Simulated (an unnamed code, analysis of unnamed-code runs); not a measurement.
# Preparing SrAl2S4 (Cccm) as a host crystal, part 3 of 3

Aim: the runs on the perfect crystal SrAl2S4 (Cccm) that a defect calculation needs first.

unnamed code; plane-wave PAW DFT, PBEsol; single point of the host's primitive cell on a dense mesh (the session's first sound run).

So far: Set-up; Primitive cell on a dense mesh; Self-consistent run; Defect free supercell relaxed from its symmetric sites.

## Step 5: Defect free supercell relaxed from displaced atoms

This step: plane-wave PAW DFT, PBEsol; relaxation of the defect-free supercell from random displacements, a test of the host's stability (unnamed code).

Contents of pristine.rattled/input.yaml:

```yaml
crystal:
  lattice:
    - [0.0, 10.3668170904, 10.4147745214]
    - [5.9170856315, 0.0, 10.4147745214]
    - [5.9170856315, 10.3668170904, 0.0]
  atoms:
    - { symbol: Sr, position: [0.375, 0.875, 0.125] }
    - { symbol: Sr, position: [0.375, 0.875, 0.625] }
    - { symbol: Sr, position: [0.875, 0.375, 0.125] }
    - { symbol: Sr, position: [0.875, 0.375, 0.625] }
    - { symbol: Sr, position: [0.125, 0.625, 0.375] }
    - { symbol: Sr, position: [0.125, 0.625, 0.875] }
    - { symbol: Sr, position: [0.625, 0.125, 0.375] }
    - { symbol: Sr, position: [0.625, 0.125, 0.875] }
    - { symbol: Al, position: [0.1186093923, 0.8813906077, 0.1198136814] }
    - { symbol: Al, position: [0.1186093923, 0.8813906077, 0.6198136814] }
    - { symbol: Al, position: [0.6186093923, 0.3813906077, 0.1198136814] }
    - { symbol: Al, position: [0.6186093923, 0.3813906077, 0.6198136814] }
    - { symbol: Al, position: [0.3813906077, 0.6186093923, 0.3801863186] }
    - { symbol: Al, position: [0.3813906077, 0.6186093923, 0.8801863186] }
    - { symbol: Al, position: [0.8813906077, 0.1186093923, 0.3801863186] }
    - { symbol: Al, position: [0.8813906077, 0.1186093923, 0.8801863186] }
    - { symbol: Al, position: [0.3698136814, 0.1301863186, 0.3686093923] }
    - { symbol: Al, position: [0.3698136814, 0.1301863186, 0.8686093923] }
    - { symbol: Al, position: [0.8698136814, 0.6301863186, 0.3686093923] }
    - { symbol: Al, position: [0.8698136814, 0.6301863186, 0.8686093923] }
    - { symbol: Al, position: [0.1301863186, 0.3698136814, 0.1313906077] }
    - { symbol: Al, position: [0.1301863186, 0.3698136814, 0.6313906077] }
    - { symbol: Al, position: [0.6301863186, 0.8698136814, 0.1313906077] }
    - { symbol: Al, position: [0.6301863186, 0.8698136814, 0.6313906077] }
    - { symbol: S, position: [0.3236361532, 0.6763638468, 0.0910671662] }
    - { symbol: S, position: [0.3236361532, 0.6763638468, 0.5910671662] }
    - { symbol: S, position: [0.8236361532, 0.1763638468, 0.0910671662] }
    - { symbol: S, position: [0.8236361532, 0.1763638468, 0.5910671662] }
    - { symbol: S, position: [0.1763638468, 0.8236361532, 0.4089328338] }
    - { symbol: S, position: [0.1763638468, 0.8236361532, 0.9089328338] }
    - { symbol: S, position: [0.6763638468, 0.3236361532, 0.4089328338] }
    - { symbol: S, position: [0.6763638468, 0.3236361532, 0.9089328338] }
    - { symbol: S, position: [0.3410671662, 0.1589328338, 0.0736361532] }
    - { symbol: S, position: [0.3410671662, 0.1589328338, 0.5736361532] }
    - { symbol: S, position: [0.8410671662, 0.6589328338, 0.0736361532] }
    - { symbol: S, position: [0.8410671662, 0.6589328338, 0.5736361532] }
    - { symbol: S, position: [0.1589328338, 0.3410671662, 0.4263638468] }
    - { symbol: S, position: [0.1589328338, 0.3410671662, 0.9263638468] }
    - { symbol: S, position: [0.6589328338, 0.8410671662, 0.4263638468] }
    - { symbol: S, position: [0.6589328338, 0.8410671662, 0.9263638468] }
    - { symbol: S, position: [0.4174309579, 0.9174309579, 0.3325690421] }
    - { symbol: S, position: [0.4174309579, 0.9174309579, 0.8325690421] }
    - { symbol: S, position: [0.9174309579, 0.4174309579, 0.3325690421] }
    - { symbol: S, position: [0.9174309579, 0.4174309579, 0.8325690421] }
    - { symbol: S, position: [0.0825690421, 0.0825690421, 0.1674309579] }
    - { symbol: S, position: [0.0825690421, 0.0825690421, 0.6674309579] }
    - { symbol: S, position: [0.5825690421, 0.5825690421, 0.1674309579] }
    - { symbol: S, position: [0.5825690421, 0.5825690421, 0.6674309579] }
    - { symbol: S, position: [0.0825690421, 0.5825690421, 0.1674309579] }
    - { symbol: S, position: [0.0825690421, 0.5825690421, 0.6674309579] }
    - { symbol: S, position: [0.5825690421, 0.0825690421, 0.1674309579] }
    - { symbol: S, position: [0.5825690421, 0.0825690421, 0.6674309579] }
    - { symbol: S, position: [0.4174309579, 0.4174309579, 0.3325690421] }
    - { symbol: S, position: [0.4174309579, 0.4174309579, 0.8325690421] }
    - { symbol: S, position: [0.9174309579, 0.9174309579, 0.3325690421] }
    - { symbol: S, position: [0.9174309579, 0.9174309579, 0.8325690421] }
basis:
  ecutwfc: 420
  xc_grid: 2
hamiltonian:
  xc: pbesol
kpoints:
  mp_grid: { grid: [1, 1, 1] }
scf:
  occupations: { method: fermi_dirac, width: 0.01 }
  max_iter: 80
output:
  forces: true
relax:
  f_tol: 0.01
  max_steps: 120
  random_displacement: { amplitude: 0.08, seed: 6441 }
checkpoint:
  write: "../pristine.rattled.run"
  compress: false
  write_wavefunctions: false
  write_every: 100000
```

Run with:

```
$ dft run input.yaml --threads 4 --pin off --max-ram 7536MiB --backend cpu --events-out ev --progress --plain --runs-dir out
```

Numbers of over 12 decimals in the logs are rounded to 6 here.

The program printed:

```text
[...]
Crystal: 56 atoms, lattice volume = 1277.713 Å³
Basis set: ecut = 420 eV, 24919 PW (Γ), exchange–correlation on 200×162×160 points (8 copies of the dense FFT grid, shifted against one another)
Bands: 216, of which v1, the nominal top of the filled ones, is band 160 counted from 1 (159 counted from 0)
Symmetry: 1 space group operations
k-points: 1
[...]
SCF iter   1: F=—  HF=-64727.977316 eV  |F-HF|=—  |Δ(HF+E_count)|=         —  Δρ=3.66e-3  dr2=2.72e-1  ethr=1.77e-3  ⟨swp⟩=8.0  Hψ=1162  notcnv=0  defer=31
[...]
SCF iter   6: F=-64727.905824 eV  HF=-64727.905824 eV  |F-HF|=3.16e-7  |Δ(HF+E_count)|=   3.44e-6  Δρ=5.16e-6  dr2=6.36e-7  ethr=7.81e-10  ⟨swp⟩=4.0  Hψ=692  notcnv=0
SCF 1 converged in 6 iterations: F = -64727.905824 eV  dr2 = 6.36e-7
[...]
relax step   1: F+E_penalty+E_count = -64727.90582386 eV  Δ(F+E_penalty+E_count) = +0.000e0 eV  max|allowed force component| = 1.777e0 eV/Å  Δτ_max = 0.0000 Å  (6 SCF iters, dr2 threshold 2.50e-6 eV, accepted)
[... the SCF cycles and remarks between the steps are left out from here to the last step ...]
relax step   2: F+E_penalty+E_count = -64729.16192903 eV  Δ(F+E_penalty+E_count) = -1.256e0 eV  max|allowed force component| = 9.036e-1 eV/Å  Δτ_max = 0.1421 Å  (5 SCF iters, dr2 threshold 1.00e-4 eV, accepted)
relax step   3: F+E_penalty+E_count = -64729.50809767 eV  Δ(F+E_penalty+E_count) = -3.462e-1 eV  max|allowed force component| = 4.229e-2 eV/Å  Δτ_max = 0.0954 Å  (5 SCF iters, dr2 threshold 5.10e-5 eV, accepted)
relax step   4: F+E_penalty+E_count = -64729.50810382 eV  Δ(F+E_penalty+E_count) = -6.152e-6 eV  max|allowed force component| = 4.222e-2 eV/Å  Δτ_max = 0.0000 Å  (4 SCF iters, accepted)
relax step   5: F+E_penalty+E_count = -64729.51110289 eV  Δ(F+E_penalty+E_count) = -2.999e-3 eV  max|allowed force component| = 2.717e-3 eV/Å  Δτ_max = 0.0132 Å  (6 SCF iters, dr2 threshold 1.11e-7 eV, accepted)
[...]
SCF iter   2: F=-64729.511103 eV  HF=-64729.511103 eV  |F-HF|=7.42e-9  |Δ(HF+E_count)|=   4.89e-5  Δρ=4.83e-7  dr2=5.35e-9  ethr=8.94e-12  ⟨swp⟩=4.0  Hψ=548  notcnv=0
SCF 6 converged in 2 iterations: F = -64729.511103 eV  dr2 = 5.35e-9
relax step   6: F+E_penalty+E_count = -64729.51110290 eV  Δ(F+E_penalty+E_count) = -1.300e-8 eV  max|allowed force component| = 2.722e-3 eV/Å  Δτ_max = 0.0000 Å  (2 SCF iters, accepted)
SCF converged after 2 iterations
Free energy (F): -64729.511103 eV
[...]
Internal energy: -64729.511103 eV  (E = F + TS)
E sigma→0 (E₀):  -64729.511103 eV
Fermi energy:    6.336980 eV
[...]
--- Forces (eV/Å), atoms counted from 1 ---
  atom   1  Sr     0.00003083     0.00037691    -0.00082183
  atom   2  Sr    -0.00049647     0.00076751     0.00076497
  atom   3  Sr    -0.00030628    -0.00019222     0.00045231
  atom   4  Sr    -0.00008290     0.00139379    -0.00119429
  atom   5  Sr     0.00010014    -0.00089826     0.00107980
  atom   6  Sr    -0.00053562    -0.00008814     0.00078557
  atom   7  Sr    -0.00124386    -0.00189879    -0.00112429
  atom   8  Sr     0.00001660     0.00045630     0.00107797
  atom   9  Al    -0.00010423     0.00032110     0.00040162
  atom  10  Al    -0.00027318    -0.00112999    -0.00176640
  atom  11  Al    -0.00009073    -0.00035980     0.00018008
  atom  12  Al     0.00036560     0.00046868     0.00120968
  atom  13  Al    -0.00032497     0.00034822    -0.00060803
  atom  14  Al     0.00045677    -0.00010240    -0.00093105
  atom  15  Al     0.00020912     0.00021993     0.00035153
  atom  16  Al    -0.00064156    -0.00091985    -0.00038999
  atom  17  Al     0.00062879     0.00206484     0.00083722
  atom  18  Al     0.00016715    -0.00015912     0.00132123
  atom  19  Al     0.00026830     0.00048511     0.00020209
  atom  20  Al    -0.00020571     0.00051531     0.00018507
  atom  21  Al    -0.00105070     0.00104596    -0.00046981
  atom  22  Al    -0.00091390    -0.00074393     0.00208478
  atom  23  Al    -0.00009074     0.00074004    -0.00016044
  atom  24  Al     0.00014083    -0.00090855    -0.00114422
  atom  25  S     -0.00039460     0.00108407     0.00093448
  atom  26  S     -0.00011220    -0.00026090    -0.00060685
  atom  27  S      0.00024167    -0.00103715    -0.00034207
  atom  28  S      0.00115869    -0.00089369    -0.00143722
  atom  29  S      0.00007613    -0.00013708     0.00029452
  atom  30  S      0.00052449     0.00003799     0.00139420
  atom  31  S      0.00272104     0.00072794    -0.00129893
  atom  32  S      0.00008374    -0.00024255     0.00024624
  atom  33  S     -0.00085812     0.00125539     0.00106811
  atom  34  S      0.00029772     0.00008579    -0.00074913
  atom  35  S     -0.00030413    -0.00011542     0.00088731
  atom  36  S     -0.00020137     0.00171788    -0.00094814
  atom  37  S     -0.00045952    -0.00191088    -0.00110162
  atom  38  S      0.00035579     0.00075946    -0.00011048
  atom  39  S     -0.00057496     0.00063851    -0.00044285
  atom  40  S     -0.00077293     0.00143729    -0.00062298
[...]
atom  45  S     -0.00162826     0.00037036     0.00021173
  atom  46  S     -0.00018403     0.00018040    -0.00016152
  atom  47  S     -0.00043962    -0.00160106    -0.00054226
  atom  48  S      0.00150034    -0.00055978     0.00134950
  atom  49  S      0.00091054     0.00019449    -0.00133128
  atom  50  S     -0.00071044    -0.00038978    -0.00016932
  atom  51  S     -0.00043132     0.00098604    -0.00132865
  atom  52  S     -0.00041507    -0.00120149     0.00146074
  atom  53  S     -0.00040536    -0.00202499     0.00039340
  atom  54  S     -0.00017730    -0.00068645     0.00015534
  atom  55  S      0.00050949    -0.00080089     0.00094777
  atom  56  S      0.00042699     0.00006088     0.00017915
  max |Σ_I F_I| component: 3.20e-5 eV/Å
--- Relaxed structure (6 steps of the walk, 6 accepted, 0 SCFs on fresh bases) ---
  F+E_penalty+E_count = -64729.51110290 eV   max|allowed force component| = 2.722e-3 eV/Å
  atoms:
    - { symbol: Sr, position: [0.374505, 0.875772, 0.124642] }
    - { symbol: Sr, position: [0.374465, 0.875820, 0.624680] }
    - { symbol: Sr, position: [0.874494, 0.375782, 0.124654] }
    - { symbol: Sr, position: [0.874459, 0.375863, 0.624614] }
    - { symbol: Sr, position: [0.124557, 0.625708, 0.374679] }
    - { symbol: Sr, position: [0.124449, 0.625810, 0.874668] }
    - { symbol: Sr, position: [0.624495, 0.125820, 0.374738] }
    - { symbol: Sr, position: [0.624438, 0.125836, 0.874701] }
    - { symbol: Al, position: [0.118250, 0.881980, 0.119560] }
    - { symbol: Al, position: [0.118294, 0.882064, 0.619541] }
    - { symbol: Al, position: [0.618285, 0.381999, 0.119600] }
    - { symbol: Al, position: [0.618289, 0.381936, 0.619524] }
    - { symbol: Al, position: [0.380756, 0.619576, 0.379807] }
    - { symbol: Al, position: [0.380759, 0.619511, 0.879754] }
    - { symbol: Al, position: [0.880788, 0.119474, 0.379780] }
    - { symbol: Al, position: [0.880737, 0.119571, 0.879794] }
    - { symbol: Al, position: [0.369347, 0.130936, 0.368423] }
    - { symbol: Al, position: [0.369333, 0.130865, 0.868448] }
    - { symbol: Al, position: [0.869376, 0.630956, 0.368326] }
    - { symbol: Al, position: [0.869302, 0.630977, 0.868448] }
    - { symbol: Al, position: [0.129559, 0.370729, 0.130827] }
    - { symbol: Al, position: [0.129544, 0.370668, 0.631002] }
    - { symbol: Al, position: [0.629586, 0.870761, 0.130868] }
    - { symbol: Al, position: [0.629654, 0.870683, 0.630839] }
    - { symbol: S, position: [0.323202, 0.677040, 0.090683] }
    - { symbol: S, position: [0.323220, 0.677115, 0.590710] }
    - { symbol: S, position: [0.823259, 0.177031, 0.090690] }
    - { symbol: S, position: [0.823265, 0.177043, 0.590666] }
    - { symbol: S, position: [0.175819, 0.824483, 0.408649] }
    - { symbol: S, position: [0.175784, 0.824446, 0.908653] }
    - { symbol: S, position: [0.675886, 0.324413, 0.408571] }
    - { symbol: S, position: [0.675777, 0.324515, 0.908693] }
    - { symbol: S, position: [0.340400, 0.159806, 0.073411] }
    - { symbol: S, position: [0.340505, 0.159778, 0.573372] }
    - { symbol: S, position: [0.840453, 0.659819, 0.073389] }
    - { symbol: S, position: [0.840562, 0.659782, 0.573250] }
    - { symbol: S, position: [0.158440, 0.341852, 0.426012] }
    - { symbol: S, position: [0.158468, 0.341787, 0.925871] }
    - { symbol: S, position: [0.658449, 0.841883, 0.425919] }
    - { symbol: S, position: [0.658424, 0.841905, 0.925933] }
    - { symbol: S, position: [0.416963, 0.918254, 0.332172] }
    - { symbol: S, position: [0.417039, 0.918141, 0.832144] }
    - { symbol: S, position: [0.916906, 0.418298, 0.332147] }
    - { symbol: S, position: [0.916815, 0.418341, 0.832254] }
    - { symbol: S, position: [0.082053, 0.083296, 0.167104] }
    - { symbol: S, position: [0.082031, 0.083400, 0.667124] }
    - { symbol: S, position: [0.582082, 0.583319, 0.167151] }
    - { symbol: S, position: [0.582070, 0.583261, 0.667068] }
    - { symbol: S, position: [0.082076, 0.583338, 0.167026] }
    - { symbol: S, position: [0.082003, 0.583343, 0.667162] }
    - { symbol: S, position: [0.581982, 0.083443, 0.167113] }
    - { symbol: S, position: [0.581999, 0.083351, 0.667186] }
    - { symbol: S, position: [0.416987, 0.418225, 0.332316] }
    - { symbol: S, position: [0.416962, 0.418197, 0.832201] }
    - { symbol: S, position: [0.916975, 0.918163, 0.332264] }
    - { symbol: S, position: [0.916971, 0.918260, 0.832179] }
```

Wall time 26 s (4 threads of Arm Neoverse V1, shared host); peak memory 1.3 GiB.

Relaxation path:

| step | energy less that of the first step (eV) | largest force component (eV/Å) |
| --- | --- | --- |
| 1 | 0.0000 | 1.7774 |
| 2 | -1.2561 | 0.9036 |
| 3 | -1.6023 | 0.0423 |
| 4 | -1.6023 | 0.0422 |
| 5 | -1.6053 | 0.0027 |
| 6 | -1.6053 | 0.0027 |

The relaxation ends 29 meV an atom lower than the displaced start, with a largest force component of 0.0027 eV/Å.

## Step 6: Summary of results

| Property | Result |
| --- | --- |
| supercell relaxed in its symmetry less the displaced and relaxed one | 0.000 eV |
| energy an atom at the zone centre alone less that on the dense mesh | 0.005 eV |

In words: Step 5: The energy fell by 1.605 eV from the randomly displaced start; the atoms end within 0.005 Å of the sites as typed, once the mean shift is taken out. The displaced cell ends within 0.01 eV of the symmetric one relaxed in its symmetry, so no lower structure shows in this supercell. All at zero temperature.

[Logs are printed without paths, hosts, clocks, repeated set-up lines and the standing remarks that a program may print on its own settings, such as how far it seeks lower states.]

[Hosts, paths, dates, database ids (printed as entryN), source tags and the programs' standing remarks are cut or masked in the printed files.]

[Runs of the host that timed out are not shown.]

[For some hosts the program warned that the k-mesh of the response run may be too coarse for force constants and the static dielectric constant; such warnings are not always shown.]
